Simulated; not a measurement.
# Al2O3 (R-3c): B_i (void), q = +1

One charge state (+1) of a interstitial in Al2O3 (R-3c), run in a cell of 80 host atoms with 1 B put in.

Program: an electronic-structure code. Level of theory: plane-wave PAW DFT, PBEsol; relaxation and single points of a defect supercell at fixed charge in a uniform background. Results are calculated unless marked as measured.

**1. Starting point**

The cell holds 81 atoms: 32 Al, 48 O and 1 B. Cell: a = 10.278 Å, b = 10.278 Å, c = 10.278 Å, α = 55.3°, β = 55.3°, γ = 55.3°. It derives from Al2O3 (space group R-3c). Nearest the centre at fractional (0.495, 0.496, 0.009): B81 at 0.00 Å, Al63 at 1.93 Å, Al12 at 1.93 Å, O47 at 1.93 Å, O10 at 1.93 Å, O59 at 1.98 Å, O28 at 1.98 Å, O75 at 2.04 Å. The cell carries charge +1.

Structure file:

```xyz
81
Lattice="4.7733 2.7559 8.6752 -4.7733 2.7559 8.6752 0.0000 -5.5117 8.6752" Properties=species:S:1:pos:R:3 pbc="T T T"
Al    0.0000    0.0000    8.4317
Al    0.0000    0.0000   11.0876
Al    0.0000    0.0000    1.9253
Al    0.0000    0.0000    4.5811
O     0.9268   -1.3779    5.4220
O     1.6567    0.1137    7.5908
O    -1.6567   -0.1137    5.4220
O     0.7299    1.4916    5.4220
O    -0.7299   -1.4916    7.5908
O    -0.9268    1.3779    7.5908
Al    0.0000   -2.7559   12.7694
Al    0.0000   -2.7559   15.4252
Al    0.0000   -2.7559    6.2629
Al    0.0000   -2.7559    8.9188
O     0.9268   -4.1338    9.7597
O     1.6567   -2.6422   11.9285
O    -1.6567   -2.8696    9.7597
O     0.7299   -1.2642    9.7597
O    -0.7299   -4.2475   11.9285
O    -0.9268   -1.3779   11.9285
Al   -2.3867    1.3779   12.7694
Al   -2.3867    1.3779   15.4252
Al   -2.3867    1.3779    6.2629
Al   -2.3867    1.3779    8.9188
O    -1.4598    0.0000    9.7597
O    -0.7299    1.4916   11.9285
O    -4.0434    1.2642    9.7597
O    -1.6567    2.8696    9.7597
O    -3.1166   -0.1137   11.9285
O    -3.3135    2.7559   11.9285
Al   -2.3867   -1.3779   17.1070
Al   -2.3867   -1.3779   19.7628
Al   -2.3867   -1.3779   10.6005
Al   -2.3867   -1.3779   13.2564
O    -1.4598   -2.7559   14.0973
O    -0.7299   -1.2642   16.2661
O    -4.0434   -1.4916   14.0973
O    -1.6567    0.1137   14.0973
O    -3.1166   -2.8696   16.2661
O    -3.3135    0.0000   16.2661
Al    2.3867    1.3779   12.7694
Al    2.3867    1.3779   15.4252
Al    2.3867    1.3779    6.2629
Al    2.3867    1.3779    8.9188
O     3.3135    0.0000    9.7597
O     4.0434    1.4916   11.9285
O     0.7299    1.2642    9.7597
O     3.1166    2.8696    9.7597
O     1.6567   -0.1137   11.9285
O     1.4598    2.7559   11.9285
Al    2.3867   -1.3779   17.1070
Al    2.3867   -1.3779   19.7628
Al    2.3867   -1.3779   10.6005
Al    2.3867   -1.3779   13.2564
O     3.3135   -2.7559   14.0973
O     4.0434   -1.2642   16.2661
O     0.7299   -1.4916   14.0973
O     3.1166    0.1137   14.0973
O     1.6567   -2.8696   16.2661
O     1.4598    0.0000   16.2661
Al    0.0000    2.7559   17.1070
Al    0.0000    2.7559   19.7628
Al    0.0000    2.7559   10.6005
Al    0.0000    2.7559   13.2564
O     0.9268    1.3779   14.0973
O     1.6567    2.8696   16.2661
O    -1.6567    2.6422   14.0973
O     0.7299    4.2475   14.0973
O    -0.7299    1.2642   16.2661
O    -0.9268    4.1338   16.2661
Al    0.0000    0.0000   21.4446
Al    0.0000    0.0000   24.1004
Al    0.0000    0.0000   14.9382
Al    0.0000    0.0000   17.5940
O     0.9268   -1.3779   18.4349
O     1.6567    0.1137   20.6037
O    -1.6567   -0.1137   18.4349
O     0.7299    1.4916   18.4349
O    -0.7299   -1.4916   20.6037
O    -0.9268    1.3779   20.6037
B    -0.0052    2.6795    8.6753
```

Known beforehand: the electronic dielectric constant, (3.29, 3.29, 3.26), and the static one, (9.66, 9.66, 11.75), from a response run on this crystal (DFPT, PBEsol) at that run's own cell.

The cell's shortest repeat is 9.5 Å.

**2. Geometry, PBEsol**

Each atom starts 0.05 Å or so off its site in a random direction. Forces are taken at one point at (¼, ¼, ¼). The cell holds 1 electron fewer than the neutral one, with a uniform background that keeps it neutral on the whole.

The input, qp1.relax/input.yaml:

```yaml
crystal:
  lattice:
    - [2.38665266, 1.37793456, 4.33762254]
    - [-2.38665266, 1.37793456, 4.33762254]
    - [0.0, -2.75586912, 4.33762254]
  atoms:
    - { symbol: Al, position: [0.6479532, 0.6479532, 0.6479532] }
    - { symbol: Al, position: [0.8520468, 0.8520468, 0.8520468] }
    - { symbol: Al, position: [0.1479532, 0.1479532, 0.1479532] }
    - { symbol: Al, position: [0.3520468, 0.3520468, 0.3520468] }
    - { symbol: O, position: [0.44416831, 0.05583169, 0.75] }
    - { symbol: O, position: [0.94416831, 0.25, 0.55583169] }
    - { symbol: O, position: [0.05583169, 0.75, 0.44416831] }
    - { symbol: O, position: [0.75, 0.44416831, 0.05583169] }
    - { symbol: O, position: [0.25, 0.55583169, 0.94416831] }
    - { symbol: O, position: [0.55583169, 0.94416831, 0.25] }
  supercell: [2, 2, 2]
  defects:
    - { interstitial: { symbol: B, position: [0.494839, 0.495925, 0.009237] } }
total_charge: 1
basis:
  ecutwfc: 420
  xc_grid: 2
hamiltonian:
  xc: pbesol
  pseudopotentials: { kind: paw, paw: { folder: soft_1 }, xc_functional: pbe }
kpoints:
  mp_grid: { grid: [1, 1, 1], shift: [0.25, 0.25, 0.25] }
scf:
  occupations: { method: fixed }
  max_iter: 60
output:
  forces: true
  charged_corrections: { epsilon: [3.29, 3.29, 3.26], static_epsilon: [9.66, 9.66, 11.75] }
relax:
  f_tol: 0.02
  max_steps: 80
  random_displacement: { amplitude: 0.05, seed: 5884 }
checkpoint:
  write: "../qp1.relax.run"
  compress: false
  write_wavefunctions: true
  write_every: 100000
```

The run is started by

```
$ dft run input.yaml --threads 4 --pin off --max-ram 7536MiB --backend cpu --events-out ev --progress --plain --runs-dir out
```

Numbers of over 12 decimals in the logs are rounded to 6 here.

The program printed:

```text
[... repeated set-up lines and file paths are left out, and long positions are rounded to six places ...]
Engine: dft, aarch64-unknown-linux-gnu
Pseudopotentials: kind: paw
Pseudopotential: Al, paw, valence charge 3, recommended cutoff 420 eV (normal), soft_1/Al.paw
Pseudopotential: O, paw, valence charge 6, recommended cutoff 420 eV (normal), soft_1/O.paw
Pseudopotential: B, paw, valence charge 3, recommended cutoff 420 eV (normal), soft_1/B.paw
Functional definition: PBEsol
  exchange = pbesol_x
  correlation = pbesol_c
Crystal: 81 atoms, lattice volume = 684.717 Å³
Basis set: ecut = 420 eV, 13355 PW (Γ), exchange–correlation on 144×144×144 points (8 copies of the dense FFT grid, shifted against one another)
Bands: 274, of which v1, the nominal top of the filled ones, is band 193 counted from 1 (192 counted from 0)
Symmetry: 1 space group operations
k-points: 1
Non-local potential: Al, projectors of the file, l = 0: 2, l = 1: 2, l = 2: 1
Non-local potential: O, projectors of the file, l = 0: 2, l = 1: 2, l = 2: 1
Non-local potential: B, projectors of the file, l = 0: 2, l = 1: 2, l = 2: 1
PAW form: soft (Blöchl's): semilocal exchange-correlation on the pseudo side does not see the compensation charge
PAW frozen core: Al, regenerated for the run's functional, and the local potential with it (the file was generated under x = pbe(κ = 0.804, μ = 0.219515), c = pbe(β = 0.066725))
PAW frozen core: O, regenerated for the run's functional, and the local potential with it (the file was generated under x = pbe(κ = 0.804, μ = 0.219515), c = pbe(β = 0.066725))
PAW frozen core: B, regenerated for the run's functional, and the local potential with it (the file was generated under x = pbe(κ = 0.804, μ = 0.219515), c = pbe(β = 0.066725))
PAW one-centre angular grid: Al, 110 points (default); XC on 64 Gauss nodes
PAW one-centre angular grid: O, 110 points (default); XC on 64 Gauss nodes
PAW one-centre angular grid: B, 110 points (default); XC on 64 Gauss nodes
Initial density: superposition of atomic densities (chi_scale 0.1, normalization cell, long waves kept (reshape's long-wave potential 0.18 eV rms))
Initial wavefunctions: pseudopotential atomic-orbital guess
Functional: x = pbesol(κ = 0.804, μ = 0.123457), c = pbesol(β = 0.046)
SCF iter   1: F=—  HF=-44010.540449 eV  |F-HF|=—  |Δ(HF+E_count)|=         —  Δρ=1.22e-1  dr2=9.75e1  ethr=3.10e-3  ⟨swp⟩=4.0  Hψ=843  notcnv=0  defer=79
preconditioner: auto → Resta (q_TF=auto, 2.480 Å⁻¹)  ε∞=3.4  [insulator: Δε(μ)=1.518 eV  Ē_g=18.185 eV  n_scr=174 (ndim 8)  ℏωp=27.9 eV  f_vac=0.000  ε∞_Penn≈3.4]
SCF iter   2: F=—  HF=-43984.034181 eV  |F-HF|=—  |Δ(HF+E_count)|=    2.65e1  Δρ=4.28e-2  dr2=6.96e0  ethr=3.10e-3  ⟨swp⟩=3.0  Hψ=480  notcnv=0  defer=78
SCF iter   3: F=—  HF=-43982.525702 eV  |F-HF|=—  |Δ(HF+E_count)|=    1.51e0  Δρ=2.22e-2  dr2=2.20e0  ethr=1.80e-3  ⟨swp⟩=2.0  Hψ=202  notcnv=0  defer=78
SCF iter   4: F=—  HF=-43982.580367 eV  |F-HF|=—  |Δ(HF+E_count)|=   5.47e-2  Δρ=2.00e-2  dr2=3.25e0  ethr=5.69e-4  ⟨swp⟩=3.0  Hψ=432  notcnv=0  defer=79
SCF iter   5: F=—  HF=-43982.150241 eV  |F-HF|=—  |Δ(HF+E_count)|=   4.30e-1  Δρ=2.00e-3  dr2=2.08e-2  ethr=5.69e-4  ⟨swp⟩=3.0  Hψ=347  notcnv=0  defer=79
SCF iter   6: F=—  HF=-43982.154359 eV  |F-HF|=—  |Δ(HF+E_count)|=   4.12e-3  Δρ=7.80e-4  dr2=3.12e-3  ethr=5.39e-6  ⟨swp⟩=3.0  Hψ=394  notcnv=0  defer=79
SCF iter   7: F=—  HF=-43982.154552 eV  |F-HF|=—  |Δ(HF+E_count)|=   1.94e-4  Δρ=2.34e-4  dr2=3.47e-4  ethr=8.09e-7  ⟨swp⟩=2.0  Hψ=477  notcnv=0  defer=79
SCF iter   8: F=—  HF=-43982.154706 eV  |F-HF|=—  |Δ(HF+E_count)|=   1.54e-4  Δρ=1.26e-4  dr2=9.60e-5  ethr=8.98e-8  ⟨swp⟩=2.0  Hψ=390  notcnv=0  defer=79
SCF iter   9: F=—  HF=-43982.154723 eV  |F-HF|=—  |Δ(HF+E_count)|=   1.65e-5  Δρ=5.34e-5  dr2=1.70e-5  ethr=2.49e-8  ⟨swp⟩=2.0  Hψ=390  notcnv=0  defer=79
SCF iter  10: F=-43982.154722 eV  HF=-43982.154722 eV  |F-HF|=3.75e-7  |Δ(HF+E_count)|=   5.18e-7  Δρ=1.59e-5  dr2=1.35e-6  ethr=2.59e-9  ⟨swp⟩=4.0  Hψ=775  notcnv=0
SCF 1 converged in 10 iterations: F = -43982.154722 eV  dr2 = 1.35e-6
  greatest PAW one-centre occupation: 0.864 electrons in one spin orbital (limit 2), on the O atom at site 27 (counted from 0), in its partial waves of l = 0
relax step   1: F+E_penalty+E_count = -43982.15472165 eV  Δ(F+E_penalty+E_count) = +0.000e0 eV  max|allowed force component| = 6.030e0 eV/Å  Δτ_max = 0.0000 Å  (10 SCF iters, dr2 threshold 1.00e-5 eV, accepted)
[... the SCF cycles and remarks between the steps are left out from here to the last step ...]
relax step   2: F+E_penalty+E_count = -43984.39293801 eV  Δ(F+E_penalty+E_count) = -2.238e0 eV  max|allowed force component| = 3.244e0 eV/Å  Δτ_max = 0.0652 Å  (7 SCF iters, dr2 threshold 1.00e-4 eV, accepted)
relax step   3: F+E_penalty+E_count = -43986.15646543 eV  Δ(F+E_penalty+E_count) = -1.764e0 eV  max|allowed force component| = 2.467e0 eV/Å  Δτ_max = 0.2000 Å  (7 SCF iters, dr2 threshold 1.00e-4 eV, accepted)
relax step   4: F+E_penalty+E_count = -43986.86018245 eV  Δ(F+E_penalty+E_count) = -7.037e-1 eV  max|allowed force component| = 9.400e-1 eV/Å  Δτ_max = 0.1912 Å  (6 SCF iters, dr2 threshold 1.00e-4 eV, accepted)
relax step   5: F+E_penalty+E_count = -43987.30154157 eV  Δ(F+E_penalty+E_count) = -4.414e-1 eV  max|allowed force component| = 1.452e0 eV/Å  Δτ_max = 0.2000 Å  (6 SCF iters, dr2 threshold 1.00e-4 eV, accepted)
relax step   6: F+E_penalty+E_count = -43987.76636474 eV  Δ(F+E_penalty+E_count) = -4.648e-1 eV  max|allowed force component| = 8.003e-1 eV/Å  Δτ_max = 0.2000 Å  (6 SCF iters, dr2 threshold 1.00e-4 eV, accepted)
relax step   7: F+E_penalty+E_count = -43988.01597789 eV  Δ(F+E_penalty+E_count) = -2.496e-1 eV  max|allowed force component| = 7.419e-1 eV/Å  Δτ_max = 0.1928 Å  (6 SCF iters, dr2 threshold 1.00e-4 eV, accepted)
relax step   8: F+E_penalty+E_count = -43988.02658174 eV  Δ(F+E_penalty+E_count) = -1.060e-2 eV  max|allowed force component| = 1.990e0 eV/Å  Δτ_max = 0.2000 Å  (6 SCF iters, dr2 threshold 1.00e-4 eV, accepted)
relax step   9: F+E_penalty+E_count = -43988.23963943 eV  Δ(F+E_penalty+E_count) = -2.131e-1 eV  max|allowed force component| = 3.729e-1 eV/Å  Δτ_max = 0.0747 Å  (5 SCF iters, dr2 threshold 1.00e-4 eV, accepted)
relax step  10: F+E_penalty+E_count = -43988.20154892 eV  Δ(F+E_penalty+E_count) = +3.809e-2 eV  max|allowed force component| = 6.719e-1 eV/Å  Δτ_max = 0.0971 Å  (6 SCF iters, dr2 threshold 8.69e-6 eV, rejected (line search))
relax step  11: F+E_penalty+E_count = -43988.28933205 eV  Δ(F+E_penalty+E_count) = -4.969e-2 eV  max|allowed force component| = 1.295e-1 eV/Å  Δτ_max = 0.0486 Å  (7 SCF iters, accepted)
relax step  12: F+E_penalty+E_count = -43988.29270836 eV  Δ(F+E_penalty+E_count) = -3.376e-3 eV  max|allowed force component| = 5.264e-2 eV/Å  Δτ_max = 0.0157 Å  (5 SCF iters, dr2 threshold 1.05e-6 eV, accepted)
relax step  13: F+E_penalty+E_count = -43988.29305630 eV  Δ(F+E_penalty+E_count) = -3.479e-4 eV  max|allowed force component| = 3.959e-2 eV/Å  Δτ_max = 0.0071 Å  (5 SCF iters, accepted)
SCF iter   1: F=—  HF=-43988.292896 eV  |F-HF|=—  |Δ(HF+E_count)|=         —  Δρ=1.58e-4  dr2=1.51e-4  ethr=4.21e-7  ⟨swp⟩=4.0  Hψ=536  notcnv=0  defer=79
SCF iter   2: F=—  HF=-43988.292857 eV  |F-HF|=—  |Δ(HF+E_count)|=   3.89e-5  Δρ=7.79e-5  dr2=3.81e-5  ethr=3.92e-8  ⟨swp⟩=2.0  Hψ=283  notcnv=0  defer=76
SCF iter   3: F=—  HF=-43988.293324 eV  |F-HF|=—  |Δ(HF+E_count)|=   4.67e-4  Δρ=2.43e-5  dr2=2.93e-6  ethr=9.86e-9  ⟨swp⟩=2.0  Hψ=391  notcnv=0  defer=76
SCF iter   4: F=—  HF=-43988.293323 eV  |F-HF|=—  |Δ(HF+E_count)|=   6.77e-7  Δρ=6.70e-6  dr2=2.73e-7  ethr=7.59e-10  ⟨swp⟩=2.0  Hψ=391  notcnv=0  defer=76
SCF iter   5: F=-43988.293323 eV  HF=-43988.293323 eV  |F-HF|=1.16e-8  |Δ(HF+E_count)|=   5.01e-8  Δρ=1.75e-6  dr2=1.82e-8  ethr=2.59e-11  ⟨swp⟩=4.0  Hψ=737  notcnv=0
SCF 14 converged in 5 iterations: F = -43988.293323 eV  dr2 = 1.82e-8
relax step  14: F+E_penalty+E_count = -43988.29332278 eV  Δ(F+E_penalty+E_count) = -2.665e-4 eV  max|allowed force component| = 8.343e-3 eV/Å  Δτ_max = 0.0026 Å  (5 SCF iters, accepted)
NSCF: frozen V_eff on 1 k-points
the band table was solved once a step of the walk had ended and its energy, with any forces and stress, was formed, with the checks that follow a solve (1437 applications of the Hamiltonian). They found nothing against the state; [...]
SCF converged after 5 iterations
Free energy (F): -43988.293323 eV
Harris-Foulkes:  -43988.293323 eV  (|F-HF|=1.16e-8)
Internal energy: -43988.293323 eV  (E = F + TS)
E sigma→0 (E₀):  -43988.293323 eV
Fermi energy:    11.012108 eV
--- Per-component energies (eV) ---
  E_band       = 489.117248
  E_kinetic    = 9145.111709
  E_local      = -15762.717684  (includes V_loc(G=0)·N_el)
  E_nonlocal   = 2838.468799
  E_hartree    = 5972.563966
  E_xc         = -4707.686289
  E_vxc        = -5446.392340  (∫ρ·V_xc dr)
  E_paw        = -22255.833939  (= ΣΔE_a)
  E_vpaw       = -2230.521258  (= ΣTr[D̂ρ^β])
  E_aug_tail   = 0.038012  (compensation charges beyond the density's cutoff)
  E_ewald      = -19220.558877
  E_core_change = 2.320981  (= ΣΔE_core)
  E_smearing   = -0.000000  (= −TS)
  E_closure    = 0.000000  (closes the sum)
  E_deformation_potential = 18.756915  (in the stress; not in F)
  Σ components = -43988.293323   (vs F -43988.293323, Δ=0.00e0)
--- Forces (eV/Å), atoms counted from 1 ---
  atom   1  Al    -0.00277019    -0.00002136    -0.00124923
  atom   2  Al     0.00151363     0.00256150     0.00061563
  [... 7 atoms left out ...]
  atom  10  O      0.00060530     0.00197388    -0.00105867
  [... 1 atom left out ...]
  atom  12  Al     0.00013521    -0.00033424    -0.00017922
  [... 15 atoms left out ...]
  atom  28  O     -0.00085742     0.00075173    -0.00086584
  [... 7 atoms left out ...]
  atom  36  O     -0.00221170    -0.00050957     0.00110025
  [... 10 atoms left out ...]
  atom  47  O      0.00029760     0.00834233    -0.00313100
  [... 11 atoms left out ...]
  atom  59  O     -0.00275069    -0.00253631    -0.00078682
  [... 3 atoms left out ...]
  atom  63  Al     0.00031947     0.00122245     0.00188985
  [... 11 atoms left out ...]
  atom  75  O     -0.00031330    -0.00145655     0.00110184
  [... 5 atoms left out ...]
  atom  81  B      0.00502257    -0.00226869     0.00114353
  max |Σ_I F_I| component: 2.40e-5 eV/Å
--- Charged-cell corrections in eV (Makov–Payne, q = +1.000 e, ε = [9.660, 9.660, 11.750]) ---
  F (periodic)     = -43988.293323  (uncorrected; the corrections below are reported, never added to it)
  E_corr1          = +0.228800  (monopole, q²α_M/2ε̄L, of the cell on which ε is isotropic)
  F Makov-Payne    = -43988.064523  (F + E_corr1; no measured alignment; for a localised charge, not one spread in a band: unchecked)
  no potential alignment in this run, which stands beside a crystal: run the host's input off dft write-host-input, and read the two finished runs by dft place-levels (neither reads a slab, a wire or a sheet, whose cell leaves a vacuum)
--- Band table (eV) ---
  k-point 0: bands = ["-12.0833", "-11.2837", "-10.8720", "-10.6546", [... 266 left out ...] "20.6419", "20.6756", "20.7132", "20.7637"]
--- Relaxed structure (14 steps of the walk, 13 accepted, 0 SCFs on fresh bases) ---
  F+E_penalty+E_count = -43988.29332278 eV   max|allowed force component| = 8.343e-3 eV/Å
  atoms:
    - { symbol: Al, position: [0.322514, 0.297857, 0.347849] }
    - { symbol: Al, position: [0.424812, 0.428043, 0.424364] }
    [... 7 atoms left out ...]
    - { symbol: O, position: [0.321572, 0.459997, 0.124113] }
    [... 1 atom left out ...]
    - { symbol: Al, position: [0.422540, 0.430678, 0.913642] }
    [... 15 atoms left out ...]
    - { symbol: O, position: [0.358221, 0.752179, 0.022325] }
    [... 7 atoms left out ...]
    - { symbol: O, position: [0.471852, 0.627760, 0.774755] }
    [... 10 atoms left out ...]
    - { symbol: O, position: [0.526644, 0.326804, 0.252475] }
    [... 11 atoms left out ...]
    - { symbol: O, position: [0.612707, 0.304886, 0.985074] }
    [... 3 atoms left out ...]
    - { symbol: Al, position: [0.575882, 0.602837, 0.037410] }
    [... 11 atoms left out ...]
    - { symbol: O, position: [0.747395, 0.543870, 0.845761] }
    [... 5 atoms left out ...]
    - { symbol: B, position: [0.504865, 0.430325, 0.088003] }
```

It took 1.9 min on 4 threads of Arm Neoverse V1, shared host; peak memory 1.4 GiB; 7.2 min of CPU time.

Relaxation path:

```
step  energy less that of the first step (eV)  largest force component (eV/Å)
   1                                   0.0000                          6.0302
   2                                  -2.2382                          3.2444
   3                                  -4.0017                          2.4665
   4                                  -4.7055                          0.9400
   5                                  -5.1468                          1.4517
   6                                  -5.6116                          0.8003
   7                                  -5.8613                          0.7419
   8                                  -5.8719                          1.9902
   9                                  -6.0849                          0.3729
  10                                  -6.0468                          0.6719
  11                                  -6.1346                          0.1295
  12                                  -6.1380                          0.0526
  13                                  -6.1383                          0.0396
  14                                  -6.1386                          0.0083
```

Relaxation step 10 was tried and not accepted.

The atoms that moved most (Å, from the sites as typed, ahead of the random displacement, the mean shift of all atoms taken out):

```
atom      dx      dy      dz  length
 B81   0.360  -0.586   0.204   0.717
 O47   0.223  -0.303  -0.163   0.409
 O10   0.265   0.093   0.269   0.389
Al63  -0.130   0.287  -0.047   0.319
 O59  -0.189  -0.030   0.243   0.309
 O75   0.043   0.276   0.107   0.299
 O28  -0.225   0.069   0.070   0.246
 Al1   0.116  -0.206  -0.029   0.239
```

The largest force component ends at 0.0083 eV/Å, within the tolerance of 0.02 eV/Å. The energy fell by 6.14 eV, counted from the randomly displaced start.

Neighbours of B81 at the end:

```
atom  distance (Å)
 O47         1.468
 O10         1.568
 O59         1.613
Al63         1.985
 Al1         2.361
Al44         2.367
Al12         2.375
 O28         2.572
 O75         2.592
```

Among the atoms that came to bonding distance: O47–B81 1.47 Å (from 1.93).

(Part 1 of 2 ends here.)

[Logs are printed without paths, hosts, clocks, repeated set-up lines and the standing remarks that a program may print on its own settings, such as how far it seeks lower states.]

[Hosts, paths, dates, database ids (printed as entryN), source tags and the programs' standing remarks are cut or masked in the printed files.]

[A defect's name tells the site on which it was built; relaxed atoms can leave that site.]

[For some hosts the program warned that the k-mesh of the response run may be too coarse for force constants and the static dielectric constant; such warnings are not shown here.]
